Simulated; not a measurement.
## K2LiAlF6 (Fm-3m): the host for defect calculations

Aim: the runs on the perfect crystal K2LiAlF6 (Fm-3m) that a defect calculation needs first.

Calculated with an electronic-structure code; plane-wave PAW DFT, PBEsol; relaxation of the host's cell and atoms; PAW set soft_1, in the first sound run; inputs show where later runs differ.

### 1. The structure

Symmetry: Fm-3m, No. 225, cubic system. Conventional cell: a = 7.979 Å, b = 7.979 Å, c = 7.979 Å, α = 90.00°, β = 90.00°, γ = 90.00°. Nearest to K lie 12 F at 2.82 Å. Li has 6 F at 2.14 Å nearest. Al has 6 F at 1.84 Å nearest. Nearest to F lie 1 Al at 1.84 Å and 1 Li at 2.14 Å and 4 K at 2.82 Å. Farther neighbours and most contacts between anions are not listed.

### 2. Host cell relaxation

Cell and atoms are relaxed together, until forces and stress fall under their thresholds.

cell/input.yaml reads:

```yaml
crystal:
  lattice:
    - [0.0, 3.989333, 3.989333]
    - [3.989333, 0.0, 3.989333]
    - [3.989333, 3.989333, 0.0]
  atoms:
    - { symbol: K, position: [0.75, 0.75, 0.75] }
    - { symbol: K, position: [0.25, 0.25, 0.25] }
    - { symbol: Li, position: [0.5, 0.5, 0.5] }
    - { symbol: Al, position: [0.0, 0.0, 0.0] }
    - { symbol: F, position: [0.768782, 0.231218, 0.231218] }
    - { symbol: F, position: [0.231218, 0.231218, 0.768782] }
    - { symbol: F, position: [0.231218, 0.768782, 0.768782] }
    - { symbol: F, position: [0.231218, 0.768782, 0.231218] }
    - { symbol: F, position: [0.768782, 0.231218, 0.768782] }
    - { symbol: F, position: [0.768782, 0.768782, 0.231218] }
basis:
  ecutwfc: 420
  xc_grid: 2
hamiltonian:
  xc: pbesol
  pseudopotentials: { kind: paw, paw: { folder: soft_1 }, xc_functional: pbe }
kpoints:
  mp_grid: { grid: [6, 6, 6] }
scf:
  occupations: { method: fixed }
  max_iter: 100
relax:
  f_tol: 0.005
  max_steps: 60
  cell: {}
output:
  forces: true
  stress: true
checkpoint:
  write: "../cell.run"
  compress: false
  write_wavefunctions: false
  write_every: 100000
```

On the command line:

```
$ dft run input.yaml --threads 8 --pin off --max-ram 15073MiB --backend cpu --events-out ev --progress --plain --runs-dir out
```

Numbers of over 12 decimals in the logs are rounded to 6 here.

What it wrote:

```text
[... repeated set-up lines and file paths are left out, and long positions are rounded to six places ...]
Engine: dft, aarch64-unknown-linux-gnu
Pseudopotentials: kind: paw
Pseudopotential: K, paw, valence charge 9, recommended cutoff 420 eV (normal), soft_1/K.paw
Pseudopotential: Li, paw, valence charge 3, recommended cutoff 420 eV (normal), soft_1/Li.paw
Pseudopotential: Al, paw, valence charge 3, recommended cutoff 420 eV (normal), soft_1/Al.paw
Pseudopotential: F, paw, valence charge 7, recommended cutoff 420 eV (normal), soft_1/F.paw
Functional definition: PBEsol
  exchange = pbesol_x
  correlation = pbesol_c
Crystal: 10 atoms, lattice volume = 126.979 Å³
Basis set: ecut = 420 eV, 2445 PW (Γ), exchange–correlation on 80×80×80 points (8 copies of the dense FFT grid, shifted against one another)
Bands: 43, of which v1, the nominal top of the filled ones, is band 33 counted from 1 (32 counted from 0)
Symmetry: 48 space group operations
Space group: Fm-3m (ITA 225), of the structure as read, at distance tolerance 5.0e-5 Å
k-points: 16 of 216
Non-local potential: K, projectors of the file, l = 0: 3, l = 1: 2, l = 2: 2
Non-local potential: Li, projectors of the file, l = 0: 3, l = 1: 2, l = 2: 1
Non-local potential: Al, projectors of the file, l = 0: 2, l = 1: 2, l = 2: 1
Non-local potential: F, projectors of the file, l = 0: 2, l = 1: 2, l = 2: 1
PAW form: soft (Blöchl's): semilocal exchange-correlation on the pseudo side does not see the compensation charge
PAW frozen core: K, regenerated for the run's functional, and the local potential with it (the file was generated under x = pbe(κ = 0.804, μ = 0.219515), c = pbe(β = 0.066725))
PAW frozen core: Al, regenerated for the run's functional, and the local potential with it (the file was generated under x = pbe(κ = 0.804, μ = 0.219515), c = pbe(β = 0.066725))
PAW frozen core: F, regenerated for the run's functional, and the local potential with it (the file was generated under x = pbe(κ = 0.804, μ = 0.219515), c = pbe(β = 0.066725))
PAW one-centre angular grid: K, 110 points (default); XC on 64 Gauss nodes
PAW one-centre angular grid: Li, 110 points (default); XC on 64 Gauss nodes
PAW one-centre angular grid: Al, 110 points (default); XC on 64 Gauss nodes
PAW one-centre angular grid: F, 110 points (default); XC on 64 Gauss nodes
Initial density: superposition of atomic densities (chi_scale 0.1, normalization cell, long waves kept (reshape's long-wave potential 0.01 eV rms))
Initial wavefunctions: pseudopotential atomic-orbital guess
Functional: x = pbesol(κ = 0.804, μ = 0.123457), c = pbesol(β = 0.046)
SCF iter   1: F=—  HF=-8583.503632 eV  |F-HF|=—  |Δ(HF+E_count)|=         —  Δρ=1.04e-1  dr2=1.49e1  ethr=3.10e-3  ⟨swp⟩=5.4  Hψ=2755  notcnv=0  defer=103
preconditioner: auto → Resta (q_TF=auto, 2.446 Å⁻¹)  ε∞=3.6  [insulator: Δε(μ)=5.165 eV  Ē_g=15.757 eV  n_scr=26 (ndim 8)  ℏωp=25.5 eV  f_vac=0.000  ε∞_Penn≈3.6]
SCF iter   2: F=—  HF=-8578.820235 eV  |F-HF|=—  |Δ(HF+E_count)|=    4.68e0  Δρ=3.79e-2  dr2=2.59e0  ethr=3.10e-3  ⟨swp⟩=3.6  Hψ=1551  notcnv=0  defer=110
SCF iter   3: F=—  HF=-8577.956521 eV  |F-HF|=—  |Δ(HF+E_count)|=   8.64e-1  Δρ=1.59e-2  dr2=5.87e-1  ethr=3.10e-3  ⟨swp⟩=3.1  Hψ=1308  notcnv=0  defer=96
automatic band count: iteration 3 solves 42 bands in place of 43: the levels show a gap, and the empty bands left out lie too high to hold charge; the band table lists the bands solved (type scf.n_extra_bands for more)
SCF iter   4: F=—  HF=-8577.736286 eV  |F-HF|=—  |Δ(HF+E_count)|=   2.20e-1  Δρ=6.22e-3  dr2=4.69e-2  ethr=8.89e-4  ⟨swp⟩=3.2  Hψ=1475  notcnv=0  defer=93
SCF iter   5: F=—  HF=-8577.729209 eV  |F-HF|=—  |Δ(HF+E_count)|=   7.08e-3  Δρ=8.88e-4  dr2=1.14e-3  ethr=7.10e-5  ⟨swp⟩=3.2  Hψ=987  notcnv=0  defer=77
automatic band count: iteration 5 solves 40 bands in place of 42: the levels show a gap, and the empty bands left out lie too high to hold charge; the band table lists the bands solved (type scf.n_extra_bands for more)
SCF iter   6: F=—  HF=-8577.729565 eV  |F-HF|=—  |Δ(HF+E_count)|=   3.56e-4  Δρ=1.76e-4  dr2=5.29e-5  ethr=1.73e-6  ⟨swp⟩=2.0  Hψ=1182  notcnv=0  defer=79
SCF iter   7: F=—  HF=-8577.729625 eV  |F-HF|=—  |Δ(HF+E_count)|=   5.96e-5  Δρ=3.93e-5  dr2=2.50e-6  ethr=8.01e-8  ⟨swp⟩=2.0  Hψ=1064  notcnv=0  defer=71
SCF iter   8: F=-8577.729626 eV  HF=-8577.729626 eV  |F-HF|=6.03e-8  |Δ(HF+E_count)|=   1.04e-6  Δρ=8.13e-6  dr2=8.86e-8  ethr=1.52e-10  ⟨swp⟩=2.9  Hψ=2387  notcnv=0
SCF 1 converged in 8 iterations: F = -8577.729626 eV  dr2 = 8.86e-8
  greatest PAW one-centre occupation: 0.999 electrons in one spin orbital (limit 2), on the Li atom at site 2 (counted from 0), in its partial waves of l = 0
relax step   1: F+E_penalty+E_count = -8577.72962581 eV  Δ(F+E_penalty+E_count) = +0.000e0 eV  max|allowed force component| = 1.529e-1 eV/Å  Δτ_max = 0.0000 Å  P = -2.996 GPa  Ω = 126.979 Å³  (8 SCF iters, dr2 threshold 1.00e-7 eV, accepted)
[... the SCF cycles and remarks between the steps are left out from here to the last step ...]
relax step   2: F+E_penalty+E_count = -8577.78458788 eV  Δ(F+E_penalty+E_count) = -5.496e-2 eV  max|allowed force component| = 1.125e-1 eV/Å  Δτ_max = 0.0117 Å  P = -1.342 GPa  Ω = 122.937 Å³  energy of the carried Pulay correction = +8.932e-3 eV  (5 SCF iters, dr2 threshold 1.00e-6 eV, accepted)
relax step   3: F+E_penalty+E_count = -8577.79904227 eV  Δ(F+E_penalty+E_count) = -1.445e-2 eV  max|allowed force component| = 8.832e-3 eV/Å  Δτ_max = 0.0029 Å  P = +0.059 GPa  Ω = 120.492 Å³  energy of the carried Pulay correction = +1.448e-2 eV  (5 SCF iters, dr2 threshold 1.00e-6 eV, accepted)
relax step   4: F+E_penalty+E_count = -8577.79864801 eV  Δ(F+E_penalty+E_count) = +3.943e-4 eV  max|allowed force component| = 3.935e-4 eV/Å  Δτ_max = 0.0012 Å  P = -0.002 GPa  Ω = 120.693 Å³  energy of the carried Pulay correction = +1.402e-2 eV  (5 SCF iters, dr2 threshold 8.61e-9 eV, accepted)
relax step   5: F+E_penalty+E_count = -8577.78905612 eV  Δ(F+E_penalty+E_count) = +9.592e-3 eV  max|allowed force component| = 6.610e-4 eV/Å  Δτ_max = 0.0000 Å  P = -0.205 GPa  Ω = 120.693 Å³  stress off target by 2.05e-1 GPa  SCF on the basis re-selected at this cell (its energy is not comparable with the rows above)  (5 SCF iters)
relax step   6: F+E_penalty+E_count = -8577.79030054 eV  Δ(F+E_penalty+E_count) = -1.244e-3 eV  max|allowed force component| = 1.387e-4 eV/Å  Δτ_max = 0.0015 Å  P = -0.004 GPa  Ω = 120.259 Å³  energy of the carried Pulay correction = +9.626e-4 eV  (5 SCF iters, dr2 threshold 1.05e-7 eV, accepted)
iter 1 solved again at ethr=8.85e-8 eV; its pass at ethr=3.10e-3 eV (dr2=5.84e-5 eV) is discarded
SCF iter   1: F=—  HF=-8577.789238 eV  |F-HF|=—  |Δ(HF+E_count)|=         —  Δρ=3.21e-5  dr2=1.74e-7  ethr=8.85e-8  ⟨swp⟩=3.0  Hψ=4158  notcnv=0  defer=127
SCF iter   2: F=—  HF=-8577.789305 eV  |F-HF|=—  |Δ(HF+E_count)|=   6.73e-5  Δρ=1.41e-5  dr2=4.69e-8  ethr=2.64e-10  ⟨swp⟩=2.0  Hψ=1161  notcnv=0  defer=109
SCF iter   3: F=—  HF=-8577.789305 eV  |F-HF|=—  |Δ(HF+E_count)|=   3.05e-8  Δρ=5.30e-6  dr2=4.59e-9  ethr=7.11e-11  ⟨swp⟩=2.1  Hψ=772  notcnv=0  defer=109
SCF iter   4: F=-8577.789305 eV  HF=-8577.789305 eV  |F-HF|=3.46e-11  |Δ(HF+E_count)|=   4.35e-9  Δρ=1.90e-7  dr2=5.28e-11  ethr=1.00e-12  ⟨swp⟩=2.8  Hψ=2422  notcnv=0
SCF 7 converged in 4 iterations: F = -8577.789305 eV  dr2 = 5.28e-11
relax step   7: F+E_penalty+E_count = -8577.78930501 eV  Δ(F+E_penalty+E_count) = +9.955e-4 eV  max|allowed force component| = 2.787e-5 eV/Å  Δτ_max = 0.0000 Å  P = -0.015 GPa  Ω = 120.259 Å³  stress off target by 1.52e-2 GPa  SCF on the basis re-selected at this cell (its energy is not comparable with the rows above)  (4 SCF iters)
basis re-selected at this cell: Δ(F+E_penalty+E_count) = +9.955e-4 eV, ΔP = -0.011 GPa vs the last step (what re-selecting the basis moved, of the pressure what is left beyond the Pulay correction that the steps carried, after the strain that the cell walked [...]
SCF converged after 4 iterations
Free energy (F): -8577.789305 eV
Harris-Foulkes:  -8577.789305 eV  (|F-HF|=3.46e-11)
Internal energy: -8577.789305 eV  (E = F + TS)
E sigma→0 (E₀):  -8577.789305 eV
Fermi energy:    2.228739 eV
--- Per-component energies (eV) ---
  E_band       = -435.762416
  E_kinetic    = 1744.530287
  E_local      = -4398.490907  (includes V_loc(G=0)·N_el)
  E_nonlocal   = 541.389777
  E_hartree    = 1578.504356
  E_xc         = -774.364053
  E_vxc        = -963.908441  (∫ρ·V_xc dr)
  E_paw        = -3192.642192  (= ΣΔE_a)
  E_vpaw       = -516.296183  (= ΣTr[D̂ρ^β])
  E_aug_tail   = 0.004460  (compensation charges beyond the density's cutoff)
  E_ewald      = -4077.210598
  E_core_change = 0.489566  (= ΣΔE_core)
  E_smearing   = -0.000000  (= −TS)
  E_closure    = 0.000000  (closes the sum)
  Σ components = -8577.789305   (vs F -8577.789305, Δ=0.00e0)
--- Forces (eV/Å), atoms counted from 1 ---
  atom   1  K      0.00000000     0.00000000    -0.00000000
  atom   2  K      0.00000000    -0.00000000     0.00000000
  atom   3  Li    -0.00000000    -0.00000000     0.00000000
  atom   4  Al     0.00000000    -0.00000000     0.00000000
  atom   5  F      0.00002787     0.00000000     0.00000000
  atom   6  F      0.00000000    -0.00000000     0.00002787
  atom   7  F     -0.00002787    -0.00000000    -0.00000000
  atom   8  F      0.00000000     0.00002787     0.00000000
  atom   9  F     -0.00000000    -0.00002787     0.00000000
  atom  10  F     -0.00000000     0.00000000    -0.00002787
  max |Σ_I F_I| component: 1.88e-18 eV/Å
--- Stress (GPa, compression-positive) ---
       -0.015235      -0.000000      -0.000000
       -0.000000      -0.015235       0.000000
       -0.000000       0.000000      -0.015235
  P = ⅓ Tr σ = -0.0152 GPa (-0.152 kbar)
--- Relaxed structure (5 steps of the walk, 5 accepted, 2 SCFs on fresh bases) ---
  F+E_penalty+E_count = -8577.78930501 eV   max|allowed force component| = 2.787e-5 eV/Å   (the final SCF, on the basis selected at the relaxed cell)
  cell:  # Å, volume = 120.2591 Å³
    - [0, 3.917684, 3.917684]
    - [3.917684, 0, 3.917684]
    - [3.917684, 3.917684, 0]
  atoms:
    - { symbol: K, position: [0.750000, 0.750000, 0.750000] }
    - { symbol: K, position: [0.250000, 0.250000, 0.250000] }
    - { symbol: Li, position: [0.500000, 0.500000, 0.500000] }
    - { symbol: Al, position: [0, 0, 0] }
    - { symbol: F, position: [0.766920, 0.233080, 0.233080] }
    - { symbol: F, position: [0.233080, 0.233080, 0.766920] }
    - { symbol: F, position: [0.233080, 0.766920, 0.766920] }
    - { symbol: F, position: [0.233080, 0.766920, 0.233080] }
    - { symbol: F, position: [0.766920, 0.233080, 0.766920] }
    - { symbol: F, position: [0.766920, 0.766920, 0.233080] }
```

Wall time 8.9 s (8 threads of Arm Neoverse N1, shared host); peak memory 0.58 GiB; 54 s of CPU time.

Relaxation path:

```
step  energy less that of the first step (eV)  largest force component (eV/Å)  pressure (GPa)  volume (Å³)
   1                                   0.0000                          0.1529           -3.00       126.98
   2                                  -0.0550                          0.1125           -1.34       122.94
   3                                  -0.0694                          0.0088            0.06       120.49
   4                                  -0.0690                          0.0004            0.00       120.69
   5                                  -0.0594                          0.0007           -0.20       120.69
   6                                  -0.0607                          0.0001            0.00       120.26
  7*                                  -0.0597                          0.0000           -0.02       120.26
```

Relaxation steps marked * repeat the geometry before them on a plane-wave basis chosen anew for their cell, so energy and pressure can jump there. The log counts 2 steps on a newly chosen plane-wave basis, not all of them marked here; energy and pressure can jump at such steps.

Forces are held to the 48 operations that the run works with; a distortion that breaks them can't arise in this run.

```
conventional cell, symmetrised  before  after  change
                         a (Å)   7.979  7.835  -1.8 %
                         b (Å)   7.979  7.835  -1.8 %
                         c (Å)   7.979  7.835  -1.8 %
              volume (Å³/atom)   12.70  12.03  -5.3 %
```

The atoms that moved most (Å, as changes of fractional coordinates times the final cell):

```
atom      dx      dy      dz  length
  F6   0.000   0.000   0.015   0.015
  F8   0.000   0.015   0.000   0.015
  F5   0.015   0.000   0.000   0.015
  F7  -0.015   0.000   0.000   0.015
 F10   0.000   0.000  -0.015   0.015
  F9   0.000  -0.015   0.000   0.015
```

Numbers from this step:

```
pressure : -0.01524 GPa
```

The relaxation ends with a largest force component of 2.8e-5 eV/Å and a pressure of -0.02 GPa.

### 3. Dielectric tensors of the host

The response to a uniform electric field gives the electronic dielectric tensor.

This step: plane-wave PAW DFPT, PBEsol; dielectric tensors, Born charges and zone-centre modes of the host; PAW set soft_1.

eps/input.yaml reads:

```yaml
crystal:
  lattice:
    - [0.0, 3.9176836131, 3.9176836131]
    - [3.9176836131, 0.0, 3.9176836131]
    - [3.9176836131, 3.9176836131, 0.0]
  atoms:
    - { symbol: K, position: [0.75, 0.75, 0.75] }
    - { symbol: K, position: [0.25, 0.25, 0.25] }
    - { symbol: Li, position: [0.5, 0.5, 0.5] }
    - { symbol: Al, position: [0.0, 0.0, 0.0] }
    - { symbol: F, position: [0.7669200372, 0.2330799628, 0.2330799628] }
    - { symbol: F, position: [0.2330799628, 0.2330799628, 0.7669200372] }
    - { symbol: F, position: [0.2330799628, 0.7669200372, 0.7669200372] }
    - { symbol: F, position: [0.2330799628, 0.7669200372, 0.2330799628] }
    - { symbol: F, position: [0.7669200372, 0.2330799628, 0.7669200372] }
    - { symbol: F, position: [0.7669200372, 0.7669200372, 0.2330799628] }
basis:
  ecutwfc: 420
hamiltonian:
  xc: pbesol
  pseudopotentials: { kind: paw, paw: { folder: soft_1 }, xc_functional: pbe }
kpoints:
  mp_grid: { grid: [5, 5, 5] }
scf:
  occupations: { method: fixed }
  max_iter: 100
phonons:
  method: dfpt
  dielectric: true
  rigid_motions: translations
```

What it wrote:

```text
[...]
Crystal: 10 atoms, lattice volume = 120.259 Å³
Basis set: ecut = 420 eV, 2397 PW (Γ), exchange–correlation on 80×80×80 points (8 copies of the dense FFT grid, shifted against one another)
Bands: 43, of which v1, the nominal top of the filled ones, is band 33 counted from 1 (32 counted from 0)
Symmetry: 48 space group operations
k-points: 63 of 125 (irreducible under 1 space group operation, time reversal used)
[...]
SCF iter   1: F=—  HF=-8583.371311 eV  |F-HF|=—  |Δ(HF+E_count)|=         —  Δρ=1.04e-1  dr2=1.43e1  ethr=3.10e-3  ⟨swp⟩=5.5  Hψ=10796  notcnv=0  defer=407
[...]
SCF iter  10: F=-8577.789453 eV  HF=-8577.789453 eV  |F-HF|=9.46e-11  |Δ(HF+E_count)|=   2.50e-9  Δρ=2.30e-7  dr2=4.75e-11  ethr=1.00e-12  ⟨swp⟩=13.4  Hψ=19727  notcnv=0
SCF 1 converged in 10 iterations: F = -8577.789453 eV  dr2 = 4.75e-11
[...]
NSCF: frozen V_eff on 10 k-points
DFPT response loops at Γ: preconditioner auto → none (the input reference at scf.mixing.eps_inf says where Resta's filter doesn't serve); β = 0.50; Broyden in place of MSR1
SCF converged after 10 iterations
Free energy (F): -8577.789453 eV
[...]
Internal energy: -8577.789453 eV  (E = F + TS)
E sigma→0 (E₀):  -8577.789453 eV
Fermi energy:    2.228753 eV
[...]
--- Band table (eV; the first three rows and the last of 63) ---
[...]
[... further k-points left out ...]
--- Phonons (Γ-DFPT): 5 representative perturbations + reference, on 63 of 125 k-points (Σ response iterations 20) ---
  k mesh reduced under 1 symmetry operation, with k and −k counted as one. Each operation leaves every solved perturbation unchanged. A smaller set is not considered because the run solves the response to a homogeneous field
  ASR residual: 1.185e-4 → 0.000e0 eV/Å²; symmetrization residual: 4.321e-6 eV/Å²
  ASR residual per site (eV/Å²): 1.18e-4 1.18e-4 6.18e-5 2.54e-5 3.52e-5 3.52e-5 3.52e-5 3.52e-5 3.52e-5 3.52e-5
  Γ frequencies (cm⁻¹): 0.00 0.00 0.00 110.07 110.07 110.07 148.92 148.92 148.92 158.32 158.32 158.32 220.64 220.64 220.64 261.97 261.97 261.97 321.43 321.43 321.43 345.53 345.53 371.81 371.81 371.81 526.14 561.34 561.34 561.34
  ε∞ (high-frequency dielectric tensor):
        2.117341    -0.000000    -0.000000
        0.000000     2.117341     0.000000
        0.000000    -0.000000     2.117341
  ε⁰ (static dielectric tensor: ions relaxed, cell fixed):
        7.856983     0.000000     0.000000
        0.000000     7.856983    -0.000000
        0.000000    -0.000000     7.856983
  ε⁰ − ε∞ (ionic part):
        5.739642     0.000000     0.000000
        0.000000     5.739642    -0.000000
        0.000000    -0.000000     5.739642
  softest optical mode at Γ: 110.07 cm⁻¹; the repairs (sum rule, projections) moved no ω² at Γ by more than (2.74 cm⁻¹)²
  Born effective charges Z* (e; rows j = field, columns β = displacement):
    site 0:
         1.19424    0.00000   -0.00000
        -0.00000    1.19424    0.00000
        -0.00000   -0.00000    1.19424
    site 1:
         1.19424    0.00000   -0.00000
        -0.00000    1.19424    0.00000
        -0.00000   -0.00000    1.19424
    site 2:
         1.15235    0.00000   -0.00000
        -0.00000    1.15235    0.00000
         0.00000    0.00000    1.15235
    site 3:
         2.73037   -0.00000    0.00000
         0.00000    2.73037   -0.00000
         0.00000    0.00000    2.73037
    site 4:
        -1.29899    0.00000   -0.00000
         0.00000   -0.91830    0.00000
        -0.00000   -0.00000   -0.91830
    site 5:
        -0.91830   -0.00000   -0.00000
         0.00000   -0.91830    0.00000
         0.00000    0.00000   -1.29899
    site 6:
        -1.29899    0.00000   -0.00000
         0.00000   -0.91830    0.00000
        -0.00000   -0.00000   -0.91830
    site 7:
        -0.91830   -0.00000   -0.00000
        -0.00000   -1.29899    0.00000
         0.00000    0.00000   -0.91830
    site 8:
        -0.91830   -0.00000   -0.00000
        -0.00000   -1.29899    0.00000
         0.00000   -0.00000   -0.91830
    site 9:
        -0.91830   -0.00000   -0.00000
         0.00000   -0.91830    0.00000
        -0.00000   -0.00000   -1.29899
  Z* charge neutrality: 3.011e-5 e pre-enforcement
  k-mesh period / interband length: 27.7 Å / 0.85 Å = 32.54 at k = (0.0000, 0.0000, 0.0000), direct gap 7.691 eV — 14 or more, which is no proof of convergence
  optical modes at Γ without the LO–TO term, one row a degenerate level:
      ω (cm⁻¹)  modes    IR ((D/Å)²/amu)
        110.07      3             0.0000
[...]
optical modes at Γ + LO–TO along q̂ = [1.0000, 0.0000, 0.0000]:
      ω (cm⁻¹)  modes    IR ((D/Å)²/amu)
[...]
optical modes at Γ + LO–TO along q̂ = [0.0000, 1.0000, 0.0000]:
      ω (cm⁻¹)  modes    IR ((D/Å)²/amu)
[...]
optical modes at Γ + LO–TO along q̂ = [0.0000, 0.0000, 1.0000]:
      ω (cm⁻¹)  modes    IR ((D/Å)²/amu)
[...]
158.32      2             9.2737
        192.32      1             0.3549
        220.64      3             0.0000
        261.97      2            14.6840
        321.43      3             0.0000
        341.24      1             2.3425
        345.53      2             0.0000
        371.81      2             2.0169
        397.43      1             3.4857
        526.14      1             0.0000
        561.34      2            15.3579
        639.35      1            14.4831
```

Wall time 77 s (8 threads); peak memory 1.7 GiB.

The column dr2 measures how far the density is from self-consistency, as an energy; F and HF (Harris–Foulkes) agree once it is small.

Electronic dielectric tensor:

```
2.12 0.00 0.00
0.00 2.12 0.00
0.00 0.00 2.12
```

Static dielectric tensor:

```
7.86 0.00 0.00
0.00 7.86 0.00
0.00 0.00 7.86
```

The electronic dielectric tensor is isotropic, 2.12. The static dielectric tensor is isotropic, 7.86.

[end of part 1 of 3]

[Logs are printed without paths, hosts, clocks, repeated set-up lines and the standing remarks that a program may print on its own settings, such as how far it seeks lower states.]

[Hosts, paths, dates, database ids (printed as entryN), source tags and the programs' standing remarks are cut or masked in the printed files.]

[Runs of the host that timed out are not shown.]

[For some hosts the program warned that the k-mesh of the response run may be too coarse for force constants and the static dielectric constant; such warnings are not always shown.]
